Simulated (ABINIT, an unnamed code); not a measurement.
## Quasiparticle gap of CaO2 (I4/mmm) in ABINIT

Aim: the G0W0 gap of CaO2 (I4/mmm) on PBEsol, step by step.

Calculated with ABINIT 10.8.3; PBEsol and many-body steps on it, plane waves.

This is a report of a sequence of runs, with most program output left out.

## (1) The structure

Symmetry: I4/mmm, No. 139, tetragonal system. The conventional cell has a = 3.280 Å, b = 3.280 Å, c = 6.715 Å, α = 90.00°, β = 90.00°, γ = 90.00°. Ca has 10 O at 2.44 to 2.61 Å nearest. Nearest to O lie 1 O at 1.50 Å and 5 Ca at 2.44 to 2.61 Å. Farther neighbours and most contacts between anions are not listed.

The cell and positions are those that the Materials Project relaxed with its own functionals (PBE, PBE+U or r2SCAN), kept fixed.

## (2) Ground state

This step: ABINIT 10.8.3; DFT, PBEsol, plane waves, norm-conserving pseudopotentials.

The ground-state density comes first.

Input file run.abi:

```
acell 3*1.0 Angstrom
rprim 
  -1.640122151100 1.640122151100 3.357568460000
  1.640122151100 -1.640122151100 3.357568460000
  1.640122151100 1.640122151100 -3.357568460000
ntypat 2
znucl 20 8
natom 3
typat 1 2 2
xred 
  0.500000000000 0.500000000000 0.000000000000
  0.887950980000 0.887950980000 0.000000000000
  0.112049020000 0.112049020000 0.000000000000
pp_dirpath "pseudos"
pseudos "Ca.upf, O.upf"
ecut 36
ngkpt 8 8 8
nshiftk 1
shiftk 0 0 0
kptopt 1
chksymbreak 0
nband 16
occopt 1
tolvrs 1e-10
nstep 60
prtwf 0
optforces 0
optstress 0
indata_prefix "in"
outdata_prefix "out"
tmpdata_prefix "tmp"
```

Launch:

```bash
> OMP_NUM_THREADS=1 mpirun -n 4 abinit run.abi > log
```

The job ended after 35 s (4 MPI ranks of Arm Neoverse V1, shared host; peak memory 0.37 GiB).

Numbers from this step:

```yaml
total_energy: -1950.0706 eV
gap: 2.769 eV
k_of_the_valence_top: -0.375, 0.375, 0.375
k_of_the_conduction_bottom: -0.375, -0.375, 0.375
least_direct_gap: 2.930 eV
```

The gap is indirect, with the least direct gap 0.16 eV higher.

## (3) Bands along the symmetry lines

Levels along a band path, at the cheap level, show where the edges lie and whether the meshes to come will hold them.

Input file run.abi:

```
acell 3*1.0 Angstrom
rprim 
  -1.640122151100 1.640122151100 3.357568460000
  1.640122151100 -1.640122151100 3.357568460000
  1.640122151100 1.640122151100 -3.357568460000
ntypat 2
znucl 20 8
natom 3
typat 1 2 2
xred 
  0.500000000000 0.500000000000 0.000000000000
  0.887950980000 0.887950980000 0.000000000000
  0.112049020000 0.112049020000 0.000000000000
pp_dirpath "pseudos"
pseudos "Ca.upf, O.upf"
ecut 36
iscf -2
irdden 1
kptopt 0
nkpt 76
kpt 
  0.00000000 0.00000000 0.00000000
  0.00000000 0.00000000 0.06250000
  0.00000000 0.00000000 0.12500000
  0.00000000 0.00000000 0.18750000
  0.00000000 0.00000000 0.25000000
  0.00000000 0.00000000 0.31250000
  0.00000000 0.00000000 0.37500000
  0.00000000 0.00000000 0.43750000
  0.00000000 0.00000000 0.50000000
  0.03125000 0.03125000 0.46875000
  0.06250000 0.06250000 0.43750000
  0.09375000 0.09375000 0.40625000
  0.12500000 0.12500000 0.37500000
  0.15625000 0.15625000 0.34375000
  0.18750000 0.18750000 0.31250000
  0.21875000 0.21875000 0.28125000
  0.25000000 0.25000000 0.25000000
  0.21875000 0.28125000 0.21875000
  0.18750000 0.31250000 0.18750000
  0.15625000 0.34375000 0.15625000
  0.12500000 0.37500000 0.12500000
  0.09375000 0.40625000 0.09375000
  0.06250000 0.43750000 0.06250000
  0.03125000 0.46875000 0.03125000
  0.00000000 0.50000000 0.00000000
  0.00000000 0.43750000 0.00000000
  0.00000000 0.37500000 0.00000000
  0.00000000 0.31250000 0.00000000
  0.00000000 0.25000000 0.00000000
  0.00000000 0.18750000 0.00000000
  0.00000000 0.12500000 0.00000000
  0.00000000 0.06250000 0.00000000
  0.00000000 0.00000000 0.00000000
  0.06250000 0.06250000 -0.06250000
  0.12500000 0.12500000 -0.12500000
  0.18750000 0.18750000 -0.18750000
  0.25000000 0.25000000 -0.25000000
  0.31250000 0.31250000 -0.31250000
  0.37500000 0.37500000 -0.37500000
  0.43750000 0.43750000 -0.43750000
  0.50000000 0.50000000 -0.50000000
  0.47620680 0.52379320 -0.47620680
  0.45241360 0.54758639 -0.45241360
  0.42862041 0.57137959 -0.42862041
  0.40482721 0.59517279 -0.40482721
  0.38103401 0.61896599 -0.38103401
  0.35724081 0.64275919 -0.35724081
  0.33344762 0.66655238 -0.33344762
  0.30965442 0.69034558 -0.30965442
  -0.30965442 0.30965442 0.30965442
  -0.27094762 0.27094762 0.27094762
  -0.23224081 0.23224081 0.23224081
  -0.19353401 0.19353401 0.19353401
  -0.15482721 0.15482721 0.15482721
  -0.11612041 0.11612041 0.11612041
  -0.07741360 0.07741360 0.07741360
  -0.03870680 0.03870680 0.03870680
  0.00000000 0.00000000 0.00000000
  0.00000000 0.00000000 0.50000000
  -0.01491360 0.01491360 0.50000000
  -0.02982721 0.02982721 0.50000000
  -0.04474082 0.04474082 0.50000000
  -0.05965442 0.05965442 0.50000000
  -0.07456802 0.07456802 0.50000000
  -0.08948163 0.08948163 0.50000000
  -0.10439524 0.10439524 0.50000000
  -0.11930884 0.11930884 0.50000000
  0.50000000 0.50000000 -0.11930884
  0.50000000 0.50000000 -0.16689524
  0.50000000 0.50000000 -0.21448163
  0.50000000 0.50000000 -0.26206803
  0.50000000 0.50000000 -0.30965442
  0.50000000 0.50000000 -0.35724082
  0.50000000 0.50000000 -0.40482721
  0.50000000 0.50000000 -0.45241361
  0.50000000 0.50000000 -0.50000000
istwfk *1
nband 18
nbdbuf 2
tolwfr 1e-08
nstep 40
prtwf 0
prtvol 0
indata_prefix "in"
outdata_prefix "out"
tmpdata_prefix "tmp"
```

Run time: 25 s. Hardware: 4 MPI ranks; peak memory 0.31 GiB.

Numbers from this step:

* gap: 2.756 eV
* k of the valence top: 0.4048, 0.5952, -0.4048
* k of the conduction bottom: 0.3125, 0.3125, -0.3125
* least direct gap: 2.917 eV

The gap is 2.756 eV, −0.013 eV from the run before at this level.

Electronic bands along the path, in eV, zero at the top of the highest filled band:

| point | band 8 | band 9 | band 10 | band 11 | band 12 | band 13 | band 14 | band 15 |
| --- | --- | --- | --- | --- | --- | --- | --- | --- |
| Γ | -3.43 | -3.43 | -1.15 | -1.15 | 3.62 | 4.40 | 5.57 | 6.86 |
| halfway | -4.71 | -3.76 | -2.00 | -0.46 | 4.23 | 6.01 | 6.68 | 6.83 |
| X | -4.74 | -3.87 | -2.72 | -0.70 | 3.94 | 7.12 | 7.44 | 7.61 |
| halfway | -4.67 | -4.12 | -2.32 | -0.96 | 3.54 | 7.12 | 7.59 | 7.61 |
| P | -4.45 | -4.45 | -1.60 | -1.60 | 3.20 | 7.12 | 7.56 | 7.56 |
| halfway | -4.91 | -4.40 | -1.29 | -1.02 | 3.11 | 6.68 | 7.23 | 7.28 |
| N | -5.40 | -4.44 | -0.93 | -0.24 | 3.00 | 5.69 | 6.45 | 6.93 |
| halfway | -4.43 | -3.97 | -1.12 | -0.71 | 3.68 | 4.85 | 6.66 | 7.10 |
| Γ | -3.43 | -3.43 | -1.15 | -1.15 | 3.62 | 4.40 | 5.57 | 6.86 |
| halfway | -3.70 | -3.70 | -0.55 | -0.55 | 2.92 | 3.29 | 5.90 | 7.05 |
| M | -3.88 | -3.88 | -0.01 | -0.01 | 2.92 | 3.00 | 6.16 | 7.13 |
| halfway | -4.34 | -4.09 | -0.32 | 0.00 | 3.19 | 3.90 | 6.58 | 6.84 |
| S | -4.82 | -4.41 | -0.89 | -0.08 | 3.71 | 5.80 | 5.94 | 6.81 |
| jump to S0 | -4.82 | -4.41 | -0.89 | -0.08 | 3.71 | 5.80 | 5.94 | 6.81 |
| halfway | -4.60 | -4.09 | -1.32 | -0.71 | 4.22 | 5.43 | 6.63 | 6.86 |
| Γ | -3.43 | -3.43 | -1.15 | -1.15 | 3.62 | 4.40 | 5.57 | 6.86 |
| jump to X | -4.74 | -3.87 | -2.72 | -0.70 | 3.94 | 7.12 | 7.44 | 7.61 |
| halfway | -4.72 | -3.98 | -2.59 | -0.68 | 3.91 | 7.20 | 7.42 | 7.49 |
| R | -4.68 | -4.24 | -2.24 | -0.61 | 3.84 | 7.17 | 7.27 | 7.45 |
| jump to G | -4.68 | -4.24 | -2.24 | -0.61 | 3.84 | 7.17 | 7.27 | 7.45 |
| halfway | -4.50 | -4.28 | -0.58 | -0.23 | 3.39 | 4.70 | 6.46 | 6.77 |
| M | -3.88 | -3.88 | -0.01 | -0.01 | 2.92 | 3.00 | 6.16 | 7.13 |

## (4) Empty states on the mesh, 4×4×4 mesh, 32 bands

The sums over transitions need many empty states on a uniform mesh; this step solves for them.

Input file run.abi:

```
acell 3*1.0 Angstrom
rprim 
  -1.640122151100 1.640122151100 3.357568460000
  1.640122151100 -1.640122151100 3.357568460000
  1.640122151100 1.640122151100 -3.357568460000
ntypat 2
znucl 20 8
natom 3
typat 1 2 2
xred 
  0.500000000000 0.500000000000 0.000000000000
  0.887950980000 0.887950980000 0.000000000000
  0.112049020000 0.112049020000 0.000000000000
pp_dirpath "pseudos"
pseudos "Ca.upf, O.upf"
ecut 36
ngkpt 4 4 4
nshiftk 1
shiftk 0 0 0
kptopt 1
chksymbreak 0
iscf -2
irdden 1
istwfk *1
nband 32
nbdbuf 4
tolwfr 1e-09
nstep 60
prtvol 0
indata_prefix "in"
outdata_prefix "out"
tmpdata_prefix "tmp"
```

It took 9.9 s on 4 MPI ranks; peak memory 0.27 GiB; 39 s of CPU time.

This step gave:

- gap: 2.935 eV
- k of the valence top: 0.5, 0.5, 0.5
- k of the conduction bottom: -0.25, -0.25, 0.25
- least direct gap: 2.936 eV
- k points computed: 13
- lowest point of the top converged band, above the valence top: 25.84 eV

On this mesh the gap is 2.935 eV. The earlier step found 2.769 eV, so this mesh misses an edge.

## (5) Screening, 4×4×4 mesh, 28 bands, screening to 98 eV

The RPA dielectric matrix is built and inverted for each q.

This step: RPA screening on PBEsol, plane waves, norm-conserving pseudopotentials.

Edit run.abi of step 4 so:

```diff
@@ -21,10 +21,11 @@
 chksymbreak 0
-iscf -2
-irdden 1
 istwfk *1
-nband 32
-nbdbuf 4
-tolwfr 1e-09
-nstep 60
-prtvol 0
+occopt 1
+irdwfk 1
+optdriver 3
+nband 28
+ecuteps 3.6
+inclvkb 2
+awtr 1
+symchi 1
 indata_prefix "in"
```

Elapsed: 37 s, on 4 MPI ranks; peak memory 1.5 GiB.

Numbers from this step:

* ε∞ with local fields, on this mesh, along the program's q direction: 3.310
* the same without local fields: 3.555
* plasma frequency: 28.98 eV
* plane waves in the screening matrix: 77

Local fields lower ε∞ by 7 %. On a Γ-centred mesh this coarse the value itself is usually too large, while a short band sum pulls it down.

## (6) Self-energy, 4×4×4 mesh, 28 bands, screening to 98 eV

The self-energy is evaluated for the states that the input lists, and the levels follow from it, in one-shot runs by the linearised quasiparticle equation.

This step: G0W0 on PBEsol, plane waves, norm-conserving pseudopotentials.

Edit run.abi of step 5 so:

```diff
@@ -24,8 +24,19 @@
 irdwfk 1
-optdriver 3
+optdriver 4
 nband 28
+gwcalctyp 0
+ecutsigx 36
+symsigma 1
+nkptgw 3
+kptgw 
+  0.5000000000 0.5000000000 0.5000000000
+  -0.2500000000 -0.2500000000 0.2500000000
+  0.0000000000 0.0000000000 0.0000000000
+bdgw 
+  10 13
+  10 13
+  10 13
 ecuteps 3.6
-inclvkb 2
-awtr 1
-symchi 1
+irdscr 1
+ppmodel 1
 indata_prefix "in"
```

Wall time 34 s (4 MPI ranks); peak memory 7.8 GiB; 2.3 min of CPU time.

Numbers from this step:

- G0W0 gap on the points computed: 5.784 eV
- starting gap on the mesh: 2.935 eV
- k of the valence top: 0.5, 0.5, 0.5
- k of the conduction bottom: 0.5, 0.5, 0.5
- Z at the valence top: 0.793
- Z at the conduction bottom: 0.802
- least direct G0W0 gap on the computed points: 5.784 eV

The gap on the mesh goes from 2.93 eV to 5.78 eV, a correction of +2.85 eV. The start differs from the 2.77 eV found before because the two sample other k points.

Limits: finite bands, cutoff and mesh; coarse k mesh. v1 is the top filled band, c1 the lowest empty one. The levels before and after the correction (eV, zero at the valence-band top of each column):

|  | conduction bottom | valence top |
| --- | --- | --- |
| Kohn-Sham | 2.93 | 0.00 |
| G0W0 | 5.78 | 0.00 |

|  | level | energy (eV) |
| --- | --- | --- |
| Kohn-Sham | (0.5 0.5 0.5) v2-v1 | 0.000 |
| Kohn-Sham | (0.5 0.5 0.5) c1 | 2.936 |
| Kohn-Sham | (0.5 0.5 0.5) c2 | 3.017 |
| G0W0 | (0.5 0.5 0.5) v2-v1 | 0.000 |
| G0W0 | (0.5 0.5 0.5) c1 | 5.784 |
| G0W0 | (0.5 0.5 0.5) c2 | 5.955 |

## (7) Where the time went

Times are wall times on 4 MPI ranks of Arm Neoverse V1, shared host, good to a factor of about two.

| step | time | share | memory (GiB) |
| --- | --- | --- | --- |
| ground state | 35 s | 25 % | 0.37 |
| bands along the symmetry lines | 25 s | 18 % | 0.31 |
| empty states on the mesh | 9.9 s | 7 % | 0.27 |
| screening | 37 s | 26 % | 1.5 |
| self-energy | 34 s | 24 % | 7.8 |

## (8) Summary of results

| Item | Value |
| --- | --- |
| PBEsol gap | 2.76 eV, indirect |
| G0W0 gap on the mesh | 5.78 eV |
| G0W0 gap over the zone (rigid shift) | 5.61 eV |
| GW settings | 4×4×4 mesh, 28 bands, screening to 98 eV, Godby-Needs plasmon pole |
| known limits | not at the basis limit; coarse k mesh |

G0W0 moves the gap on the mesh from 2.93 eV to 5.78 eV (+2.85 eV), with Z of 0.79 and 0.80 at the edges. The mesh misses the band edges by 0.18 eV in all; a rigid shift gives 5.61 eV for the zone. Local fields lower the RPA ε∞ on this mesh from 3.56 to 3.31; a Γ-centred mesh this coarse tends to raise both, most where the direct gap is narrow, while a short band sum lowers them. Only 3 of the mesh's irreducible points were corrected, so a valley elsewhere could overtake. Bands and cutoff are finite, so the gap is not at the basis limit. The miss can reach some tenths of an eV and take either sign; the mesh is an error of its own. In the G0W0 run levels were corrected at 3 k points alone, so a gap called «on the mesh» is the least over those, and an edge elsewhere would be missed. A denser mesh or path gives a starting gap of 2.76 eV: the GW mesh misses a band edge, so its gaps are not the fundamental one. The 4×4×4 mesh is coarse for this cell, which bears on the long-range parts of exchange and screening.

[Paths, hosts, dates, memory and timing lines, banners, echoed tables and standing remarks are left out of the program output.]

[Logs are printed without paths, hosts, clocks, repeated set-up lines and the standing remarks that a program may print on its own settings, such as how far it seeks lower states.]

[Runs of the session that timed out or met a known fault of the program may be left out.]

[Hosts, paths, dates, database ids (printed as entryN), source tags and the programs' standing remarks are cut or masked in the printed files.]

[G0W0 gaps are taken among the corrected bands and points alone; a level outside them can change the order at an edge.]

[Where the unnamed code stands beside ABINIT at settings called matched, ABINIT's density can come from a denser mesh and the files from another edition; pairs whose starting gaps differed by over 0.03 eV were left out, so agreement reads better than it is.]
